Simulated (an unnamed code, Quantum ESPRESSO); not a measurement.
# RbH (Fm-3m): Raman and infrared activity, part 3 of 3

Aim: Raman and infrared lines of RbH (Fm-3m).

Quantum ESPRESSO 8.0 development, patched; DFT LDA, scalar-relativistic, plane waves, PseudoDojo norm-conserving pseudopotentials.

So far. Step 5 (Zone-centre response): The acoustic modes at Γ come out as far as 0.4 cm⁻¹ from zero, where they should vanish, a small numerical error; the Born charges miss their sum rule by 9.0e-5 e, which is good. Step 6 (Modes with the sum rule): The rule moves no optical mode by more than 0.1 cm⁻¹. The relaxed cell has a = 5.787 Å (conventional setting).

The database entry behind the starting cell differs from later determinations by our own check (0.1 to 0.3 % short, probably kX units), so it need not match the best structure at ambient conditions.

### Step 8. Sum rules set otherwise: a sum rule for molecules or wires on a crystal

This rule also removes rotations, which suits wires and not a crystal; it is tried to see the harm.

Contents of dynmat.in:

```
&INPUT
  fildyn = 'g.dyn'
  asr    = 'one-dim'
  fileig = 'dynmat.eig'
  lperm  = .true.
/
```

The run is started by

```sh
> dynmat.x -in dynmat.in > dynmat.out
```

Log:

```text
[banner, memory and clock lines left out]
Program DYNMAT v.8.0dev

     Reading Dynamical Matrix from file g.dyn
     ...Force constants read
     ...epsilon and Z* read
     ...Raman cross sections read
asr rotation axis in 1D system=    3
     For the rotational sum rules    1 atoms are taken in another cell, next to their neighbours
     Acoustic Sum Rule: || Z*(ASR) - Z*(orig)|| =    1.096863E-04
     Acoustic Sum Rule: ||dyn(ASR) - dyn(orig)||=    3.508726E-02
     Message from routine dynmat:
     WARNING: the charges keep any dipole. Ignore the strengths of the modes set to zero; with q typed a rigid rotation may get a frequency
     A direction for q was not specified:TO-LO splitting will be absent

     Polarizability (A^3 units)
     multiply by 0.583646 for Clausius-Mossotti correction (not under assume_isolated = 'mt')
         8.249243   -0.000000   -0.000000
        -0.000000    8.249243    0.000000
        -0.000000    0.000000    8.249243

     IR activities are in (D/A)^2/amu units

# mode   [cm-1]    [THz]      IR
    1     -0.00   -0.0000    0.0001
    2     -0.00   -0.0000    0.2273
    3      0.00    0.0000    0.0001
    4      0.00    0.0000   24.4086
    5    482.35   14.4606   24.6362
    6    482.35   14.4606   24.6362

Electronic dielectric permittivity tensor (relative, adimensional)
         3.140105   -0.000000   -0.000000
        -0.000000    3.140105    0.000000
        -0.000000    0.000000    3.140105

 ... with zone-center polar mode contributions
         3.140105    0.000000    0.000000
         0.000000    7.802499    0.000000
         0.000000    0.000000    7.802499
```

The run ended normally, but on settings that are not sound.

The fault: a sum rule for molecules or wires on a crystal; 1 optical mode is projected out to zero frequency, as if it were a rotation, and the static dielectric tensor is spoilt.

For a crystal the rule has to be 'simple' or 'crystal'.

Zone-centre frequencies as printed; negative means imaginary. Modes:

```tsv
mode	frequency (cm⁻¹)
1	0
2	0
3	0
4	0
5	482.4
6	482.4
```

### Step 9. Modes along a direction of q (1 0 0)

A longitudinal polar mode sets up a macroscopic field that stiffens it; the term hangs on the direction from which q goes to zero.

Contents of dynmat.in:

```
&INPUT
  fildyn = 'g.dyn'
  asr    = 'simple'
  fileig = 'dynmat.eig'
  q(1)   = 1.0
  q(2)   = 0.0
  q(3)   = 0.0
/
```

The run is started by

```sh
> dynmat.x -in dynmat.in > dynmat.out
```

Log:

```text
[banner, memory and clock lines left out]
Program DYNMAT v.8.0dev

     Reading Dynamical Matrix from file g.dyn
     ...Force constants read
     ...epsilon and Z* read
     ...Raman cross sections read

     Polarizability (A^3 units)
     multiply by 0.583646 for Clausius-Mossotti correction (not under assume_isolated = 'mt')
         8.249243   -0.000000   -0.000000
        -0.000000    8.249243    0.000000
        -0.000000    0.000000    8.249243

     IR activities are in (D/A)^2/amu units

# mode   [cm-1]    [THz]      IR
    1     -0.00   -0.0000    0.0000
    2      0.00    0.0000    0.0000
    3      0.00    0.0000    0.0000
    4    482.36   14.4607   24.6362
    5    482.36   14.4607   24.6362
    6    760.35   22.7946   24.6362
```

This step gave:

```
highest mode moved by the LO-TO term : 760.4 cm⁻¹
```

Zone-centre frequencies as printed; negative means imaginary. Modes:

```tsv
mode	frequency (cm⁻¹)
1	0
2	0
3	0
4	482.4
5	482.4
6	760.4
```

The field moves one mode, from 482 to 760 cm⁻¹; the others stay.

### Step 10. Cross-check with the unnamed code

A second program on the same cell, potentials, cutoff and meshes tests the implementation of the phonon response, not its convergence. Its field response is summed in its own way. Its k mesh is centred on Γ.

This step: DFT LDA, scalar-relativistic, plane waves, PseudoDojo norm-conserving pseudopotentials (unnamed code).

Contents of input.yaml:

```yaml
crystal:
  lattice:
    - [-2.89325213, 0.0, 2.89325213]
    - [0.0, 2.89325213, 2.89325213]
    - [-2.89325213, 2.89325213, 0.0]
  atoms:
    - { symbol: Rb, position: [0.0, 0.0, 0.0] }
    - { symbol: H, position: [0.5, 0.5, 0.5] }
kpoints:
  mp_grid: { grid: [8, 8, 8] }
hamiltonian:
  xc: lda
  pseudopotentials: { kind: nc, accuracy: standard }
scf:
  occupations: { method: fixed }
output:
  eigenvalues: true
basis:
  ecutwfc: 1006.821
phonons:
  method: dfpt
  dielectric: true
  rigid_motions: translations
  raman: true
```

The run is started by

```sh
> dft run input.yaml --threads 2 --pin off --max-ram 4096MiB --backend cpu --events-out ev --progress --plain --runs-dir out
```

Log:

```text
Warning: basis.ecutwfc = 1006.821 eV is below the records' recommended 1006.821291 eV, and the density's cutoff is lower with it unless basis.ecutrho_ratio is high enough to keep the records' density cutoff: compare with a run at a higher cutoff
Engine: dft, x86_64-unknown-linux-gnu
Pseudopotentials: kind: nc
Pseudopotential: Rb, nc, valence charge 9, recommended cutoff 571.439111 eV (normal), Rb.nc.paw (PseudoDojo's, or run here from an input of PseudoDojo's; its table is named by hamiltonian.pseudopotentials.accuracy)
Pseudopotential: H, nc, valence charge 1, recommended cutoff 1006.821291 eV (normal), H.nc.paw (PseudoDojo's, or run here from an input of PseudoDojo's; its table is named by hamiltonian.pseudopotentials.accuracy)
Functional definition: SPW92
  exchange = slater_x
  correlation = pw_c
Crystal: 2 atoms, lattice volume = 48.438 Å³
Basis set: ecut = 1006.821 eV, 3527 PW (Γ), exchange–correlation on 90×90×90 points (8 copies of the dense FFT grid, shifted against one another)
Bands: 9, of which v1, the nominal top of the filled ones, is band 5 counted from 1 (4 counted from 0)
Symmetry: 48 space group operations
k-points: 59 of 512 (irreducible under 8 space group operations, time reversal used)
Non-local potential: Rb, projectors of the file, l = 0: 2, l = 1: 2, l = 2: 2
Non-local potential: H, projectors of the file, l = 0: 2, l = 1: 1
Initial density: superposition of atomic densities (chi_scale 0.1, normalization cell, long waves kept (reshape's long-wave potential 0.00 eV rms))
Initial wavefunctions: pseudopotential atomic-orbital guess
Functional: x = slater, c = lda
SCF iter   1: F=—  HF=-754.167177 eV  |F-HF|=—  |Δ(HF+E_count)|=         —  Δρ=4.24e-2  dr2=1.34e0  ethr=3.10e-3  ⟨swp⟩=5.2  Hψ=3551  notcnv=0  defer=81
preconditioner: auto → none  [insulator: Δε(μ)=3.713 eV  Ē_g=13.813 eV  n_scr=8 (ndim 8)  ℏωp=15.1 eV  f_vac=0.000  ε∞_Penn≈2.2]
SCF iter   2: F=—  HF=-753.679722 eV  |F-HF|=—  |Δ(HF+E_count)|=   4.87e-1  Δρ=6.71e-3  dr2=3.99e-2  ethr=3.10e-3  ⟨swp⟩=2.7  Hψ=1265  notcnv=0  defer=106
SCF iter   3: F=—  HF=-753.675387 eV  |F-HF|=—  |Δ(HF+E_count)|=   4.33e-3  Δρ=2.90e-3  dr2=3.04e-3  ethr=3.99e-4  ⟨swp⟩=1.5  Hψ=1028  notcnv=0  defer=109
SCF iter   4: F=—  HF=-753.676509 eV  |F-HF|=—  |Δ(HF+E_count)|=   1.12e-3  Δρ=3.63e-4  dr2=7.34e-5  ethr=3.04e-5  ⟨swp⟩=2.0  Hψ=654  notcnv=0  defer=113
SCF iter   5: F=—  HF=-753.676528 eV  |F-HF|=—  |Δ(HF+E_count)|=   1.88e-5  Δρ=3.17e-5  dr2=1.87e-7  ethr=7.34e-7  ⟨swp⟩=3.0  Hψ=826  notcnv=0  defer=105
SCF iter   6: F=—  HF=-753.676542 eV  |F-HF|=—  |Δ(HF+E_count)|=   1.41e-5  Δρ=6.86e-6  dr2=9.99e-9  ethr=1.87e-9  ⟨swp⟩=2.7  Hψ=716  notcnv=0  defer=62
SCF iter   7: F=—  HF=-753.676542 eV  |F-HF|=—  |Δ(HF+E_count)|=  5.36e-10  Δρ=9.66e-7  dr2=1.72e-10  ethr=9.99e-11  ⟨swp⟩=1.9  Hψ=586  notcnv=0  defer=62
SCF iter   8: F=-753.676542 eV  HF=-753.676542 eV  |F-HF|=4.55e-13  |Δ(HF+E_count)|=  2.02e-11  Δρ=3.97e-8  dr2=2.98e-13  ethr=1.00e-12  ⟨swp⟩=10.7  Hψ=3913  notcnv=0
SCF 1 converged in 8 iterations: F = -753.676542 eV  dr2 = 2.98e-13
DFPT response loops at Γ: preconditioner auto → none (the input reference at scf.mixing.eps_inf says where Resta's filter doesn't serve); β = 0.50; Broyden in place of MSR1
── the response to a field inside a basis, on 10×10×10 k-points: an SCF that follows is theirs, and a resumed run solves both again ──
Bands: 6, of which v1, the nominal top of the filled ones, is band 5 counted from 1 (4 counted from 0)
k-points: 110
Initial density: handed on by an earlier stage of this run
Initial wavefunctions: pseudopotential atomic-orbital guess (no wavefunctions were taken with the density)
Eigensolver: Dense (110 Hₖ)
SCF iter   1: F=—  HF=-753.676010 eV  |F-HF|=—  |Δ(HF+E_count)|=         —  Δρ=5.99e-5  dr2=1.94e-7  ethr=1.00e-1
preconditioner: auto → none  [insulator: Δε(μ)=2.487 eV  Ē_g=11.841 eV  n_scr=8 (ndim 8)  ℏωp=15.1 eV  f_vac=0.007  ε∞_Penn≈2.6]
SCF iter   2: F=—  HF=-753.676010 eV  |F-HF|=—  |Δ(HF+E_count)|=   3.23e-7  Δρ=2.99e-5  dr2=4.80e-8  ethr=1.94e-9
SCF iter   3: F=—  HF=-753.676010 eV  |F-HF|=—  |Δ(HF+E_count)|=   1.13e-7  Δρ=8.47e-7  dr2=3.06e-10  ethr=4.80e-10
SCF iter   4: F=-753.676010 eV  HF=-753.676010 eV  |F-HF|=1.71e-12  |Δ(HF+E_count)|=  9.40e-11  Δρ=1.11e-7  dr2=2.42e-12  ethr=3.06e-12
SCF 1 converged in 4 iterations: F = -753.676010 eV  dr2 = 2.42e-12
DFPT response loops at Γ: mixed as the last ones told, above
DFPT response loops at Γ: mixed as the last ones told, above
SCF converged after 8 iterations
Free energy (F): -753.676542 eV
Harris-Foulkes:  -753.676542 eV  (|F-HF|=4.55e-13)
Internal energy: -753.676542 eV  (E = F + TS)
E sigma→0 (E₀):  -753.676542 eV
Fermi energy:    2.954310 eV
--- Per-component energies (eV) ---
  E_band       = -85.585991
  E_kinetic    = 212.382847
  E_local      = -368.719002  (includes V_loc(G=0)·N_el)
  E_nonlocal   = -34.786391
  E_hartree    = 130.068328
  E_xc         = -200.431927
  E_vxc        = -154.600098  (∫ρ·V_xc dr)
  E_ewald      = -492.190397
  E_smearing   = -0.000000  (= −TS)
  E_closure    = -0.000000  (closes the sum)
  Σ components = -753.676542   (vs F -753.676542, Δ=0.00e0)
--- Band table (eV; the first three rows and the last of 59) ---
  k-point 0: bands = ["-23.1926", "-6.9901", "-6.9901", "-6.9901", "0.6383", "9.6038", "9.6038", "9.6038", "10.0698"]
  k-point 1: bands = ["-23.1829", "-7.1146", "-7.0023", "-7.0023", "0.9165", "8.8284", "9.7193", "9.7193", "9.8773"]
  k-point 2: bands = ["-23.1593", "-7.3940", "-7.0314", "-7.0314", "1.6255", "7.3170", "9.5818", "9.5818", "9.9900"]
  k-point 58: bands = ["-23.1046", "-7.6370", "-7.2312", "-7.2312", "1.8705", "6.9961", "8.4250", "12.1953", "12.1953"]
--- Phonons (Γ-DFPT): 2 representative perturbations + reference, on 59 of 512 k-points (Σ response iterations 6) ---
  k mesh reduced under 8 symmetry operations, with k and −k counted as one. Each operation leaves every solved perturbation unchanged. A smaller set is not considered because the run solves the response to a homogeneous field
  ASR residual: 2.906e-5 → 0.000e0 eV/Å²; symmetrization residual: 8.037e-8 eV/Å²
  ASR residual per site (eV/Å²): 6.65e-6 2.91e-5
  Γ frequencies (cm⁻¹): 0.00 0.00 0.00 482.35 482.35 482.35
  ε∞ (high-frequency dielectric tensor):
        3.138506    -0.000000     0.000000
       -0.000000     3.138506     0.000000
        0.000000     0.000000     3.138506
  ε⁰ (static dielectric tensor: ions relaxed, cell fixed):
        7.800457    -0.000000    -0.000000
       -0.000000     7.800457    -0.000000
       -0.000000    -0.000000     7.800457
  ε⁰ − ε∞ (ionic part):
        4.661952     0.000000    -0.000000
        0.000000     4.661952    -0.000000
       -0.000000    -0.000000     4.661952
  softest optical mode at Γ: 482.35 cm⁻¹; the repairs (sum rule, projections) moved no ω² at Γ by more than (2.82 cm⁻¹)²
  Born effective charges Z* (e; rows j = field, columns β = displacement):
    site 0:
         1.03137    0.00000   -0.00000
        -0.00000    1.03137   -0.00000
        -0.00000   -0.00000    1.03137
    site 1:
        -1.03137   -0.00000    0.00000
         0.00000   -1.03137    0.00000
         0.00000    0.00000   -1.03137
  Z* charge neutrality: 2.882e-4 e pre-enforcement
  solved inside a basis spanned on kpoints, on 10×10×10 k-points transformed towards the longest dipole: ε∞ is read to err by 6.5e-3, Z* by 9.5e-3 e (field_mesh: kpoints solves on kpoints); Z* is corrected for what the basis lacks
  Raman tensors (in the event stream and the table raman_tensors.tsv): an entry may err by 5.9e-4 Å², one of the second-order susceptibility by 8.6e-20 pm/V (basis, points and sum rule); their sum over the sites missed zero by 4.967e-21 Å² ahead of its enforcement
  optical modes at Γ without the LO–TO term, one row a degenerate level:
      ω (cm⁻¹)  modes    IR ((D/Å)²/amu)  static Raman (Å⁴/amu)  depolarisation
        482.35      3            73.9004                 0.0000               —
  optical modes at Γ + LO–TO along q̂ = [1.0000, 0.0000, 0.0000]:
      ω (cm⁻¹)  modes    IR ((D/Å)²/amu)  static Raman (Å⁴/amu)  depolarisation
        482.35      2            49.2669                 0.0000               —
        760.44      1            24.6335                 0.0000               —
  optical modes at Γ + LO–TO along q̂ = [0.0000, 1.0000, 0.0000]:
      ω (cm⁻¹)  modes    IR ((D/Å)²/amu)  static Raman (Å⁴/amu)  depolarisation
        482.35      2            49.2669                 0.0000               —
        760.44      1            24.6335                 0.0000               —
  optical modes at Γ + LO–TO along q̂ = [0.0000, 0.0000, 1.0000]:
      ω (cm⁻¹)  modes    IR ((D/Å)²/amu)  static Raman (Å⁴/amu)  depolarisation
        482.35      2            49.2669                 0.0000               —
        760.44      1            24.6335                 0.0000               —
```

Wall time 93 s (2 threads); peak memory 0.81 GiB.

Read from the output:

* sum-rule residual before enforcement: 2.91e-5 eV/Å²
* miss of the charge sum rule: 2.88e-4 e
* estimated error of the dielectric tensor: 0.006486
* estimated error of the Born charges: 0.009534 e
* highest optical zone-centre mode (no LO-TO term): 482.4 cm⁻¹
* lowest optical zone-centre mode: 482.4 cm⁻¹
* mean high-frequency dielectric constant: 3.139
* largest Born charge in size (third of the trace): 1.031 e
* mean static dielectric constant: 7.801

Transverse modes. Lines of the infrared spectrum (strongest = 100):

```tsv
position (cm⁻¹)	label	IR intensity ((D/Å)²/amu), degenerate modes summed, relative
482	T1u	100
```

### Step 11. The two compared: QE PseudoDojo and the unnamed code, PseudoDojo

Numbers from this step:

| Property | Result |
| --- | --- |
| root-mean-square difference | 0.01 cm⁻¹ |
| largest difference | 0.01 cm⁻¹ |

Frequencies side by side, by row:

```tsv
q (reciprocal lattice)	mode	QE PseudoDojo (cm⁻¹)	unnamed code, PseudoDojo (cm⁻¹)
0 0 0	1	0	0
0 0 0	2	0	0
0 0 0	3	0	0
0 0 0	4	482.4	482.4
0 0 0	5	482.4	482.4
0 0 0	6	482.4	482.4
```

The two runs side by side. Further quantities:

```tsv
quantity	QE PseudoDojo	unnamed code, PseudoDojo
mean ε∞	3.14	3.139
largest Born charge in size (e; the first before, the second after the charge sum rule)	1.032	1.031
summed IR intensity ((D/Å)²/amu)	73.91	73.9
```

At the zone centre the largest difference (acoustic modes at Γ apart) is 0.002 % of the highest mode.

### Step 12. Outcome

```json
{
 "space group after relaxation": "Fm-3m",
 "volume per atom": "24.2 Å³",
 "gap on the k-mesh": "2.43 eV",
 "highest optical zone-centre mode (no LO-TO term)": "482.4 cm⁻¹",
 "highest mode moved by the LO-TO term": "760.4 cm⁻¹",
 "mean high-frequency dielectric constant": "3.14",
 "largest Born charge in size (third of the trace)": "1.03 e",
 "mean static dielectric constant": "7.80",
 "imaginary optical modes at the zone centre (no q mesh in this session)": "none",
 "largest difference from the unnamed code, PseudoDojo": "0.01 cm⁻¹"
}
```

In words: No mode is Raman active in this structure; the strongest infrared line lies at 482 cm⁻¹. At the LDA level the optical modes of RbH (Fm-3m) at the zone centre (no LO-TO term) lie at 482 cm⁻¹. Along the directions run, the highest mode that the macroscopic field moves lies at 760 cm⁻¹. Lattice motion raises the mean dielectric constant from 3.140 to 7.802. The Lyddane-Sachs-Teller relation holds: (ωLO/ωTO)² is 2.48 and ε₀/ε∞ is 2.48. QE PseudoDojo and the unnamed code, PseudoDojo agree to 0.01 cm⁻¹ (0.002 % of the highest mode compared) on all solved modes but the acoustic ones at Γ, without the LO-TO term. These are harmonic frequencies at zero temperature: anharmonic shifts and linewidths and thermal expansion are left out. The build is a development version in which the Raman tensors of release 7.5 are mended; dynmat.x leaves out the electro-optic term of LO lines.

[Host names and launcher messages were left out of these logs when they were recorded.]

[Logs are printed without paths, hosts, clocks, repeated set-up lines and the standing remarks that a program may print on its own settings, such as how far it seeks lower states.]

[Hosts, paths, dates, database ids (printed as entryN), source tags and the programs' standing remarks are cut or masked in the printed files.]
